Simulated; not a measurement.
# Band gap of SiO2 (I-42d) from density functionals to GW, part 2 of 2

What gap does each level of theory give for SiO2 (I-42d), and in what time?

Density functionals, hybrids and G0W0, plane waves, PAW. Known limits of the many-body steps: finite bands, screening cutoff and k mesh; no spin-orbit coupling in G0W0.

So far. Step 5 (PBE0 on the 4×4×4 mesh): Over mesh and listed points the gap is 8.644 eV, direct, at k = Γ. PBE0 against HSE06: 8.644 − 7.875 = +0.769 eV, with the same mesh, files and cutoff, and both edges at the same k points. Step 6 (G0W0@LDA, 6×6×6 mesh, 668 empty bands, screening to 230 …): Over all 30 irreducible mesh points the G0W0 gap is 9.151 eV, direct, at k = Γ. The LDA gap of this run on the mesh is 5.822 eV.

In doubt: masses and optical values from hybrid runs of this build are listed as unsure (step 7), which bears on the screening that GW takes from such a start.

### Step 7. G0W0@HSE06, 6×6×6 mesh, 310 empty bands, screening to 138 eV, PAW set soft_1 files

This step: G0W0 on HSE06, plane waves, PAW; PAW set soft_1.

The input, input.yaml:

```yaml
crystal:
  lattice:
    - [-2.37405, 2.37405, 3.744]
    - [2.37405, -2.37405, 3.744]
    - [2.37405, 2.37405, -3.744]
  atoms:
    - { symbol: Si, position: [0.0, 0.0, 0.0] }
    - { symbol: Si, position: [0.75, 0.25, 0.5] }
    - { symbol: O, position: [0.99838, 0.625, 0.87338] }
    - { symbol: O, position: [0.375, 0.24838, 0.37338] }
    - { symbol: O, position: [0.75162, 0.125, 0.12662] }
    - { symbol: O, position: [0.875, 0.00162, 0.62662] }
kpoints:
  mp_grid: { grid: [6, 6, 6] }
hamiltonian:
  xc: hse06
  pseudopotentials: { kind: paw, paw: { folder: soft_1 } }
scf:
  occupations: { method: fixed }
gw:
  n_empty_bands: 310
  ecut_chi: 138
  qp_bands: [v2, c2]
  qp_kpoints: band_edges
  screening: { model: contour_deformation }
```

Command:

```
$ dft run input.yaml --threads 3 --pin off --max-ram 92160MiB --backend cuda --events-out ev --progress --plain --runs-dir out --devices 1 --max-vram 13GiB
```

Numbers of over 12 decimals in the logs are rounded to 6 here.

Output:

```text
GPUs: using 1 of 1 available (devices: 1).
[...]
GPU FFT provider: cuFFT
GPU libraries: cuBLAS 13.8.2, cuFFT 12.4.0, cuSOLVER 12.3.4
Crystal: 6 atoms, lattice volume = 84.406 Å³
Basis set: ecut = 420 eV, 1637 PW (Γ)
Bands: 22, of which v1, the nominal top of the filled ones, is band 16 counted from 1 (15 counted from 0)
Symmetry: 8 space group operations
[...]
k-points: 30 of 216 (time reversal used)
[...]
1    17      8.3223    -6.9671    -2.9977   -10.9433  0.8892     9.3044     9.3009  root
     1    18     10.9055    -5.4380    -3.4736   -10.0368  0.8852    12.0361    12.0307  root
[...]
29    15     -0.3144   -26.5564     3.6070   -21.9075  0.8339    -1.3627    -1.3563  root
    29    16     -0.3144   -26.5564     3.6070   -21.9075  0.8339    -1.3627    -1.3563  root
    29    17     10.7691    -6.6506    -3.1153   -10.8404  0.8830    11.8485    11.8436  root
    29    18     10.7691    -6.6506    -3.1153   -10.8404  0.8830    11.8485    11.8436  root
[key lines of the parts left out:]
Free energy (F): -3548.825043 eV
Fermi energy:    -0.207636 eV
```

It took 2.4 min on 1 × NVIDIA H100 80GB HBM3 (shared by 6 runs) with 3 threads of AMD EPYC 7R13 (Zen 3), shared host; peak memory 2.4 GiB.

This step gave:

```yaml
bands_summed: 326
rpa_eps_infinity_on_this_mesh_eigenvalues: 1.986, 1.986, 2.026
plane_waves_in_the_screening_matrix: 315
g0w0_gap_over_the_corrected_points: 9.845 eV
k_of_the_valence_top: 0, 0, 0
k_of_the_conduction_bottom: 0, 0, 0
starting_gap_on_the_mesh: 7.875 eV
z_at_the_valence_top: 0.8342
z_at_the_conduction_bottom: 0.8923
least_direct_g0w0_gap_over_the_corrected_points: 9.845 eV
```

Over all 30 irreducible mesh points the G0W0 gap is 9.845 eV, direct, at k = Γ. The HSE06 gap of this run on the mesh is 7.875 eV. The two states that bound the G0W0 gap lie that far apart at the start, so the correction of the gap is 9.845 − 7.875 = +1.970 eV. G0W0@HSE06 against G0W0@LDA with 326 bands (a further run, in the table below): 9.845 − 9.011 = +0.834 eV, with the same mesh, files and cutoffs, and both edges at the same k points.

### Step 8. G0W0@r2SCAN, 6×6×6 mesh, 310 empty bands, screening to 138 eV, PAW set soft_1 files

This step: G0W0 on r2SCAN, plane waves, PAW; PAW set soft_1.

input.yaml: that of step 7 with these lines changed.

```diff
@@ -15,3 +15,3 @@
 hamiltonian:
-  xc: hse06
+  xc: r2scan
   pseudopotentials: { kind: paw, paw: { folder: soft_1 } }
```

Output:

```text
GPUs: using 1 of 1 available (devices: 1).
[...]
GPU FFT provider: cuFFT
GPU libraries: cuBLAS 13.8.2, cuFFT 12.4.0, cuSOLVER 12.3.4
Crystal: 6 atoms, lattice volume = 84.406 Å³
Basis set: ecut = 500 eV, 2141 PW (Γ), exchange–correlation on 160×160×160 points (64 copies of the dense FFT grid, shifted against one another)
Bands: 22, of which v1, the nominal top of the filled ones, is band 16 counted from 1 (15 counted from 0)
[...]
1    18     10.6665    -5.5083    -3.5837   -10.3100  0.8748    11.8921    11.8845  root
[...]
29    15      0.5725   -26.5389     3.8869   -21.0502  0.8196    -1.0482    -1.0293  root
    29    16      0.5725   -26.5389     3.8869   -21.0502  0.8196    -1.0482    -1.0293  root
    29    17     10.4593    -6.8854    -3.2420   -11.4047  0.8716    11.7450    11.7366  root
    29    18     10.4593    -6.8854    -3.2420   -11.4047  0.8716    11.7450    11.7366  root
[key lines of the parts left out:]
SCF converged after 8 iterations
Free energy (F): -3560.118589 eV
Fermi energy:    0.679024 eV
```

Run time: 2 min. Hardware: 1 × NVIDIA H100 80GB HBM3 (shared by 6 runs) with 3 threads; peak memory 2.1 GiB.

This step gave:

```yaml
bands_summed: 326
rpa_eps_infinity_on_this_mesh_eigenvalues: 2.079, 2.079, 2.125
plane_waves_in_the_screening_matrix: 315
g0w0_gap_over_the_corrected_points: 9.402 eV
k_of_the_valence_top: 0, 0, 0
k_of_the_conduction_bottom: 0, 0, 0
starting_gap_on_the_mesh: 6.700 eV
z_at_the_valence_top: 0.8200
z_at_the_conduction_bottom: 0.8827
least_direct_g0w0_gap_over_the_corrected_points: 9.402 eV
```

Over all 30 irreducible mesh points the G0W0 gap is 9.402 eV, direct, at k = Γ. The r2SCAN gap of this run on the mesh is 6.700 eV. The two states that bound the G0W0 gap lie that far apart at the start, so the correction of the gap is 9.402 − 6.700 = +2.702 eV. G0W0@r2SCAN against G0W0@HSE06 with 326 bands: 9.402 − 9.845 = −0.443 eV. The runs also differ in plane-wave cutoff (420 eV and 500 eV), so how much of this comes from the start alone is not known.

### Step 9. All levels together

Each gap is the least one over the points named; times are wall times on shared hosts, not benchmarks. A G0W0 time includes the run's own self-consistent start. Runs with listed points see these and the mesh alone, so an edge that moves elsewhere is missed. Rows marked * are further runs, not shown as steps, whose inputs differ from the G0W0 step on the same start in the columns given; solver thresholds can differ too.

```tsv
level	mesh	files, cutoff	bands summed, screening	points	gap (eV)	valence top	conduction bottom	least direct gap (eV)	time
LDA	8×8×8	soft_1 PAW, 420 eV	-	mesh and path	5.822	Γ	Γ	5.822	14 s
r2SCAN	8×8×8	soft_1 PAW, 500 eV	-	mesh and listed points	6.700	Γ	Γ	6.700	11 s
HSE06	4×4×4	soft_1 PAW, 420 eV	-	mesh and listed points	7.875	Γ	Γ	7.875	23 s
PBE0	4×4×4	soft_1 PAW, 420 eV	-	mesh and listed points	8.644	Γ	Γ	8.644	16 s
G0W0@LDA*	6×6×6	soft_1 PAW, 420 eV	125, 69 eV	all 30 irreducible mesh points	8.762	Γ	Γ	8.762	29 s
G0W0@LDA*	6×6×6	soft_1 PAW, 420 eV	326, 138 eV	all 30 irreducible mesh points	9.011	Γ	Γ	9.011	90 s
G0W0@LDA	6×6×6	soft_1 PAW, 420 eV	684, 230 eV	all 30 irreducible mesh points	9.151	Γ	Γ	9.151	5.3 min
G0W0@LDA*	4×4×4	soft_1 PAW, 420 eV	326, 138 eV	all 13 irreducible mesh points	9.018	Γ	Γ	9.018	22 s
G0W0@HSE06	6×6×6	soft_1 PAW, 420 eV	326, 138 eV	all 30 irreducible mesh points	9.845	Γ	Γ	9.845	2.4 min
G0W0@r2SCAN	6×6×6	soft_1 PAW, 500 eV	326, 138 eV	all 30 irreducible mesh points	9.402	Γ	Γ	9.402	2 min
```

### Step 10. What came out

| Quantity | Value |
| --- | --- |
| LDA, over mesh and path | 5.822 eV |
| r2SCAN, over mesh and listed points | 6.700 eV |
| HSE06, over mesh and listed points | 7.875 eV |
| PBE0, over mesh and listed points | 8.644 eV |
| G0W0@LDA (684 bands, 6×6×6), over all 30 irreducible mesh points | 9.151 eV |
| G0W0@HSE06, over all 30 irreducible mesh points | 9.845 eV |
| G0W0@r2SCAN, over all 30 irreducible mesh points | 9.402 eV |
| known limits | finite bands, screening cutoff and k mesh; no spin-orbit coupling in G0W0 |

What this shows: The rows run from 5.822 eV (LDA) to 9.845 eV (G0W0@HSE06). They differ in mesh, plane-wave cutoff, bands and screening cutoff of G0W0 and the points over which the gap was sought as well as in level, so only pairs that share these are like for like. PBE0 against HSE06: 8.644 − 7.875 = +0.769 eV, with the same mesh, files and cutoff, and both edges at the same k points. G0W0@HSE06 against G0W0@LDA with 326 bands: 9.845 − 9.011 = +0.834 eV, with the same mesh, files and cutoffs, and both edges at the same k points. G0W0@LDA (684 bands, 6×6×6) moves the gap of its own start on the mesh by 9.151 − 5.822 = +3.329 eV, between the same two levels. Both edges that LDA shows over mesh and path lie at k points where levels were corrected. Levels at other points were not corrected, so a lower G0W0 gap elsewhere in the zone is not ruled out. G0W0@HSE06 moves the gap of its own start on the mesh by 9.845 − 7.875 = +1.970 eV, between the same two levels. Both edges that HSE06 shows over mesh and listed points lie at k points where levels were corrected. Levels at other points were not corrected, so a lower G0W0 gap elsewhere in the zone is not ruled out. G0W0@r2SCAN moves the gap of its own start on the mesh by 9.402 − 6.700 = +2.702 eV, between the same two levels. Both edges that r2SCAN shows over mesh and listed points lie at k points where levels were corrected. Levels at other points were not corrected, so a lower G0W0 gap elsewhere in the zone is not ruled out. For G0W0@LDA: from 125 bands and 69 eV to 684 bands and 230 eV the gap moves by 9.151 − 8.762 = +0.389 eV (rung by rung 8.762, 9.011, 9.151 eV); bands and screening cutoff rise together, so their parts are not told apart. A line in one over the bands through the two highest rungs gives 9.151 + (9.151 − 9.011) × 326 / (684 − 326) = 9.278 eV, and through the pair below 9.011 + (9.011 − 8.762) × 125 / (326 − 125) = 9.166 eV. The two differ by 0.112 eV, not under the 0.030 eV asked, so the law does not hold well over these rungs and the limit is not known. The other G0W0 rows are shown at one basis each (326 bands), so their distance from the limit is not known here. With the 4×4×4 mesh in place of the 6×6×6 mesh and all else as in the G0W0@LDA row with 326 bands, the gap differs by 9.018 − 9.011 = +0.007 eV, and that of the start by 5.822 − 5.822 = +0.000 eV. The G0W0 runs are scalar-relativistic. G0W0@LDA runs of this series with other atomic data on the same mesh, not shown as steps, give 9.051 eV (hard PAW, 930 eV, 326 bands, screening to 138 eV; the table's row with the same empty bands and screening cutoff has 9.011 eV); where bands and cutoffs differ too, the part of the files is not isolated.

[Paths, hosts, dates, memory and timing lines, banners, echoed tables and standing remarks are left out of the program output.]

[Logs are printed without paths, hosts, clocks, repeated set-up lines and the standing remarks that a program may print on its own settings, such as how far it seeks lower states.]

[Runs of the session that timed out or met a known fault of the program may be left out.]

[Cells called generated may have been cut or substituted from an entry of the Crystallography Open Database or the Materials Project.]

[Hosts, paths, dates, database ids (printed as entryN), source tags and the programs' standing remarks are cut or masked in the printed files.]

[Where an RPA ε∞ is given, it is that of the G0W0 mesh and is not shown converged in it. Names of k-points follow the symmetry that the program found, which can be lower than the space group named. Band edges on a path are those of the sampled points; other points can move an edge, and change direct to indirect where valleys lie close.]

[Hybrid gaps are those of their k-mesh and are not shown converged in it.]
